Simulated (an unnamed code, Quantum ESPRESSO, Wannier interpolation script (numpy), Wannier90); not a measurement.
# ZrBr: intrinsic spin Hall effect, part 2 of 2

Aim: the intrinsic spin Hall conductivity of ZrBr and its change with filling.

Quantum ESPRESSO and Wannier90; PBEsol, plane waves, spinors with spin–orbit coupling; Wannier interpolation.

So far. Step 2 (The state with spin–orbit coupling): The run, held to time reversal, converged; its Fermi energy lies at 9.44 eV on this program's zero.

## Step 7: Check of the interpolation

Level of this step: PBEsol plane-wave DFT on spinors with spin-orbit coupling, PseudoDojo norm-conserving fully relativistic potentials; Wannier interpolation (Wannier90).

Before any sum the model is held against the path.

The input, w.win:

```
(the same file with)
geninterp = true
```

Command:

```
$ OMP_NUM_THREADS=1 postw90.x w > geninterp.out
```

Output:

```text
[excerpt: banners, tables of k-points and intermediate centres left out]
                                    SYSTEM
                                    ------
                              Lattice Vectors (Ang)
                    a_1     3.454387   0.000000   0.000000
                    a_2    -1.727194   2.991587   0.000000
                    a_3     0.000000   0.000000   9.988864
                   Unit Cell Volume:     103.22592  (Ang^3)
                        Reciprocal-Space Vectors (Ang^-1)
                    b_1     1.818900   1.050142  -0.000000
                    b_2     0.000000   2.100285   0.000000
                    b_3     0.000000  -0.000000   0.629019
 *----------------------------------------------------------------------------*
 |   Site       Fractional Coordinate          Cartesian Coordinate (Ang)     |
 +----------------------------------------------------------------------------+
 | zr   1   0.66667   0.33333   0.62348   |    1.72719   0.99720   6.22788    |
 | zr   2   0.33333   0.66667   0.37652   |   -0.00000   1.99439   3.76098    |
 | br   1   0.66667   0.33333   0.18258   |    1.72719   0.99720   1.82378    |
 | br   2   0.33333   0.66667   0.81742   |   -0.00000   1.99439   8.16508    |
 *----------------------------------------------------------------------------*
 *-------------------------------- POSTW90 -----------------------------------*
 |  Number of Wannier Functions               :                40             |
 |  Number of electrons per state             :                 1             |
 |  Scissor shift applied to conduction bands :             0.000             |
 |  Number of valence bands                   :       not defined             |
 |  Fermi energy (eV)                         :             0.000             |
[... cut ...]
 *----------------------------------------------------------------------------*
 *----------------------------------------------------------------------------*
 *------------------------Generic Band Interpolation--------------------------*
 |  Compute Properties at given k-points      :                 T             |
 |  Calculate band gradients                  :                 F             |
 |  Write data into a single file             :                 T             |
 *----------------------------------------------------------------------------*
 *---------------------------------- K-MESH ----------------------------------*
 +----------------------------------------------------------------------------+
 |                    Distance to Nearest-Neighbour Shells                    |
 |                    ------------------------------------                    |
 |          Shell             Distance (Ang^-1)          Multiplicity         |
 |          -----             -----------------          ------------         |
 +----------------------------------------------------------------------------+
 | The b-vectors are chosen automatically                                     |
 | The following shells are used:                       1,  3                 |
 +----------------------------------------------------------------------------+
 |                        Shell   # Nearest-Neighbours                        |
 |                        -----   --------------------                        |
 |                          1               2                                 |
 |                          2               6                                 |
 +----------------------------------------------------------------------------+
 | Completeness relation is fully satisfied [Eq. (B1), PRB 56, 12847 (1997)]  |
 +----------------------------------------------------------------------------+
 |                  b_k Vectors (Ang^-1) and Weights (Ang^2)                  |
 |                  ----------------------------------------                  |
 |            No.         b_k(x)      b_k(y)      b_k(z)        w_b           |
 |            ---        --------------------------------     --------        |
 +----------------------------------------------------------------------------+
 |                           b_k Directions (Ang^-1)                          |
 |                           -----------------------                          |
 |            No.           x           y           z                         |
 |            ---        --------------------------------                     |
 +----------------------------------------------------------------------------+
 Reading restart information from file w.chk :
 written on   at 22:07:29 ... done
 *---------------------------------------------------------------------------*
 |                      Generic Band Interpolation routines                  |
 *---------------------------------------------------------------------------*
 |                                All done.                                  |
 *---------------------------------------------------------------------------*
 *===========================================================================*
 *===========================================================================*
 All done: postw90 exiting
```

Wannier model against the run's bands. The electronic bands at the labelled points (eV, zero at the Fermi level; # counts the bands kept):

| point | #13 | #14 | #15 | #16 | #17 | #18 | #19 | #20 |
| --- | --- | --- | --- | --- | --- | --- | --- | --- |
| Γ | -2.49 | -2.49 | -1.35 | -1.35 | 0.56 | 0.56 | 0.58 | 0.58 |
| halfway | -1.97 | -1.97 | -1.10 | -1.10 | -0.38 | -0.38 | 0.00 | 0.00 |
| M | -1.66 | -1.66 | -1.29 | -1.29 | -1.16 | -1.16 | 0.70 | 0.70 |
| halfway | -1.55 | -1.53 | -0.52 | -0.51 | 0.01 | 0.07 | 0.95 | 1.01 |
| K | -0.97 | -0.96 | 0.35 | 0.39 | 0.65 | 0.68 | 1.01 | 1.04 |
| halfway | -2.21 | -1.87 | -1.19 | -1.16 | -0.67 | -0.60 | 0.04 | 0.10 |
| Γ | -2.49 | -2.49 | -1.35 | -1.35 | 0.56 | 0.56 | 0.58 | 0.58 |
| halfway | -2.29 | -2.29 | -1.48 | -1.48 | 0.56 | 0.56 | 0.58 | 0.58 |
| A | -1.98 | -1.98 | -1.73 | -1.73 | 0.56 | 0.56 | 0.58 | 0.58 |
| halfway | -1.97 | -1.97 | -1.20 | -1.20 | -0.33 | -0.33 | -0.02 | -0.02 |
| L | -1.61 | -1.61 | -1.43 | -1.43 | -1.16 | -1.16 | 0.69 | 0.69 |

The same for DFT:

| point | #13 | #14 | #15 | #16 | #17 | #18 | #19 | #20 |
| --- | --- | --- | --- | --- | --- | --- | --- | --- |
| Γ | -2.49 | -2.49 | -1.35 | -1.35 | 0.56 | 0.56 | 0.58 | 0.58 |
| M | -1.66 | -1.66 | -1.29 | -1.29 | -1.16 | -1.16 | 0.70 | 0.70 |
| K | -1.37 | -1.37 | -0.73 | -0.73 | -0.69 | -0.69 | 0.72 | 0.72 |
| Γ | -2.49 | -2.49 | -1.35 | -1.35 | 0.56 | 0.56 | 0.58 | 0.58 |
| A | -1.98 | -1.98 | -1.73 | -1.73 | 0.56 | 0.56 | 0.58 | 0.58 |
| L | -1.61 | -1.61 | -1.43 | -1.43 | -1.16 | -1.16 | 0.69 | 0.69 |

This step gave:

* miss along the path near the Fermi energy, r.m.s.: 0.168 eV
* miss along the path near the Fermi energy, largest: 0.7973 eV

## Step 8: Berry-phase sums

Now the model is summed over the zone. Several meshes show the convergence; the finer ones use the symmetry of the state to skip equivalent points.

A script takes Wannier90's subspace and gauge as they are, with no iterations of its own, and reads the exact spin matrices. Pairs of states closer than 0.02 eV are damped in the spin and orbital sums (the key broadening serves the optics alone). Meshes are rounded to multiples of the Wannier mesh, and the results are averaged over the point group, which imposes its zeros and equalities. 

The input, berry.in:

```
seed = w
model = wannier90
reduce_mesh = true
fermi_energy = 9.43592
temperature = 100
threads = 4
electrons = 22
meshes = 20 20 15  40 40 30  60 60 45
outer_window = -7.67 21.01
frozen_window = -7.67 11.44
broadening = 0.05
```

Command:

```
$ python berry.py berry.in
```

Output:

```text
Wannier interpolation of Berry-phase quantities

 bands 62, functions 40, k-points 48 (4 4 3), neighbours 8
 states in the outer window: 56 to 60; frozen: 26 to 30
 subspace: Omega_I = 54.1456 A^2 [...]; least singular value of the projections 2.01e-02; [...]; share on the trial orbitals 0.9328
 total spread 97.5488 A^2
   n      centre (A)                     spread (A^2)
   1    1.7258    0.9927    5.5896     9.7717
   2    1.7272    0.9919    5.5889     9.7715
   3    1.7273    0.9974    6.3375     1.7848
   4    1.7272    0.9974    6.3378     1.7830
   5    1.7272    0.9804    6.2519     1.7378
   6    1.7272    0.9804    6.2519     1.7372
[...]
sums are averaged over 24 operations of the point group (12 with time reversal)
 Fermi level of the model for 22 electrons at 100 K: 9.5422 eV (+106 meV from the typed one)
 model ready after 4 s

 anomalous Hall conductivity at the Fermi level (S/cm)
   mesh            T = 0: yz          zx          xy    |  T: yz          zx          xy       seconds   points summed
   20   20   15          0.0         0.0         0.0  |         0.0         0.0         0.0       6.0      6000
   40   40   30          0.0         0.0         0.0  |         0.0         0.0         0.0       5.4      5568
   60   60   45          0.0         0.0         0.0  |         0.0         0.0         0.0      16.6     16752
 mesh 20 20 15: spin Hall z:xy x:yz y:zx    -111.2      -3.6      11.8; orbital      91.7     332.0     340.2; Nernst   0.000   0.000   0.000
 mesh 40 40 30: spin Hall z:xy x:yz y:zx    -212.2      -0.3     -53.8; orbital    -289.3     338.7     511.6; Nernst   0.000   0.000   0.000
 mesh 60 60 45: spin Hall z:xy x:yz y:zx    -302.0      18.7      -0.4; orbital    -414.1     341.3     537.1; Nernst   0.000   0.000   0.000
 largest part removed by the averaging on the shifted mesh 20 20 15 (noise of model and mesh): ahc 209, shc 1377, ohc 1305

 at the Fermi level, T = 100 K: states below 22.011, density of states 4.691 /eV a cell
[...]
plasma energies xx yy zz (eV):    6.211    6.211    0.239
[...]
spin Hall conductivity ((hbar/e) S/cm); rows current, columns field
   x       748.3        0.0        0.0
             0.0     -748.3       18.7
             0.0        0.4        0.0
   y         0.0     -748.3      -18.7
          -748.3        0.0        0.0
            -0.4        0.0        0.0
   z         0.0     -302.0        0.0
           302.0        0.0        0.0
             0.0        0.0        0.0
 orbital (atom-centred) Hall conductivity ((hbar/e) S/cm); rows current, columns field
   x       344.8        0.0        0.0
             0.0     -344.8      341.3
             0.0     -537.1        0.0
   y         0.0     -344.8     -341.3
          -344.8        0.0        0.0
           537.1        0.0        0.0
   z         0.0     -414.1        0.0
           414.1        0.0        0.0
             0.0        0.0        0.0
[...]
done after 32 s
```

Wall time 33 s (4 threads); peak memory 0.37 GiB.

The model misses the run's bands near the Fermi energy by more than 50 meV r.m.s. or 400 meV, so its sums are not taken as properties.

This step gave:

| Quantity | Value |
| --- | --- |
| least singular value of the projections | 0.02007 |
| miss along the path near the Fermi energy, r.m.s. | 0.168 eV |
| miss along the path near the Fermi energy, largest | 0.7973 eV |

## Step 9: Spin Hall conductivity by postw90

postw90 gives one component by its own formula, as a check of size and sign.

The input, w.win:

```
(the same file with)
berry = true
berry_task = shc
shc_method = qiao
berry_kmesh = 20 20 15
shc_alpha = 2
shc_beta = 3
shc_gamma = 1
kubo_adpt_smr = false
kubo_smr_fixed_en_width = 0.02
fermi_energy_min = 8.4359
fermi_energy_max = 10.4359
fermi_energy_step = 0.1
```

Command:

```
$ OMP_NUM_THREADS=1 mpirun -n 4 postw90.x w > shc.out
```

Output:

```text
[excerpt: banners, tables of k-points and intermediate centres left out]
                                    SYSTEM
                                    ------
                              Lattice Vectors (Ang)
                    a_1     3.454387   0.000000   0.000000
                    a_2    -1.727194   2.991587   0.000000
                    a_3     0.000000   0.000000   9.988864
                   Unit Cell Volume:     103.22592  (Ang^3)
                        Reciprocal-Space Vectors (Ang^-1)
                    b_1     1.818900   1.050142  -0.000000
                    b_2     0.000000   2.100285   0.000000
                    b_3     0.000000  -0.000000   0.629019
 *----------------------------------------------------------------------------*
 |   Site       Fractional Coordinate          Cartesian Coordinate (Ang)     |
 +----------------------------------------------------------------------------+
 | zr   1   0.66667   0.33333   0.62348   |    1.72719   0.99720   6.22788    |
 | zr   2   0.33333   0.66667   0.37652   |   -0.00000   1.99439   3.76098    |
 | br   1   0.66667   0.33333   0.18258   |    1.72719   0.99720   1.82378    |
 | br   2   0.33333   0.66667   0.81742   |   -0.00000   1.99439   8.16508    |
 *----------------------------------------------------------------------------*
 *-------------------------------- POSTW90 -----------------------------------*
 |  Number of Wannier Functions               :                40             |
 |  Number of electrons per state             :                 1             |
 |  Scissor shift applied to conduction bands :             0.000             |
 |  Number of valence bands                   :       not defined             |
 |  Fermi energy     :      21 steps from    8.436 to   10.436 eV             |
[... cut ...]
 +----------------------------------------------------------------------------+
 | Completeness relation is fully satisfied [Eq. (B1), PRB 56, 12847 (1997)]  |
 +----------------------------------------------------------------------------+
 |                  b_k Vectors (Ang^-1) and Weights (Ang^2)                  |
 |                  ----------------------------------------                  |
 |            No.         b_k(x)      b_k(y)      b_k(z)        w_b           |
 |            ---        --------------------------------     --------        |
 +----------------------------------------------------------------------------+
 |                           b_k Directions (Ang^-1)                          |
 |                           -----------------------                          |
 |            No.           x           y           z                         |
 |            ---        --------------------------------                     |
 +----------------------------------------------------------------------------+
 Reading restart information from file w.chk :
 written on   at 22:07:29 ... done
 Reading overlaps from w.mmn in get_AA_R
 Reading spin matrices from w.spn in get_SS_R : Created
 Reading spin matrices from w.spn in get_SHC_R : Created
 Reading overlaps from w.mmn in get_SHC_R
 Properties calculated in module  b e r r y
   * Spin Hall Conductivity
     Qiao's SHC (Phys.Rev.B 98.214402)
     Fermi energy scan
 Calculation started
   k-points       wall      diff
 Interpolation grid: 20 20 15
 Using fixed smearing
       fixed smearing width    0.020 eV
 Output data files related to Spin Hall conductivity:
   * w-shc-fermiscan.dat
 All done: postw90 exiting
```

T = 0 K, mesh [20, 20, 15]. The spin Hall conductivity, x:yz by shift of the Fermi energy, zero at the Fermi energy typed for the model:

| shift of the Fermi energy (eV) | spin Hall conductivity, x:yz ((hbar/e) S/cm) |
| --- | --- |
| -1.000 | 2.7 |
| -0.900 | 10 |
| -0.800 | 19 |
| -0.700 | 21.4 |
| -0.600 | -10.9 |
| -0.500 | 9.5 |
| -0.400 | 24.9 |
| -0.300 | 14.4 |
| -0.200 | 14.2 |
| -0.100 | 11.9 |
| 0.000 | 69.5 |
| 0.100 | 23.8 |
| 0.200 | -16.1 |
| 0.300 | -0.3 |
| 0.400 | 3.4 |
| 0.500 | 13.4 |
| 0.600 | 23.9 |
| 0.700 | 2.8 |
| 0.800 | 24.3 |
| 0.900 | -5.5 |
| 1.000 | 23.5 |

The scan is centred on the Fermi energy typed for the model. At zero temperature and on this coarse mesh it is a rough check.

## Step 10: Summary of results

- Hall conductivities: none obtained

What this shows: No Hall value is taken from this chain: the model missed its limits, as told above.

[Logs and program files are shortened in this print: banners, set-up blocks, solver, clock and traceback lines can be left out without a mark of their own.]

[Logs are printed without paths, hosts, clocks, repeated set-up lines and the standing remarks that a program may print on its own settings, such as how far it seeks lower states.]

[Hosts, paths, dates, database ids (printed as entryN), source tags and the programs' standing remarks are cut or masked in the printed files.]

[Where a cell is said to come from a database of computed structures, the database is the Materials Project.]

[Lattice constants of own cells that a recipe calls measured were typed without a cited source.]

[This study's Quantum ESPRESSO runs used version 7.5.]
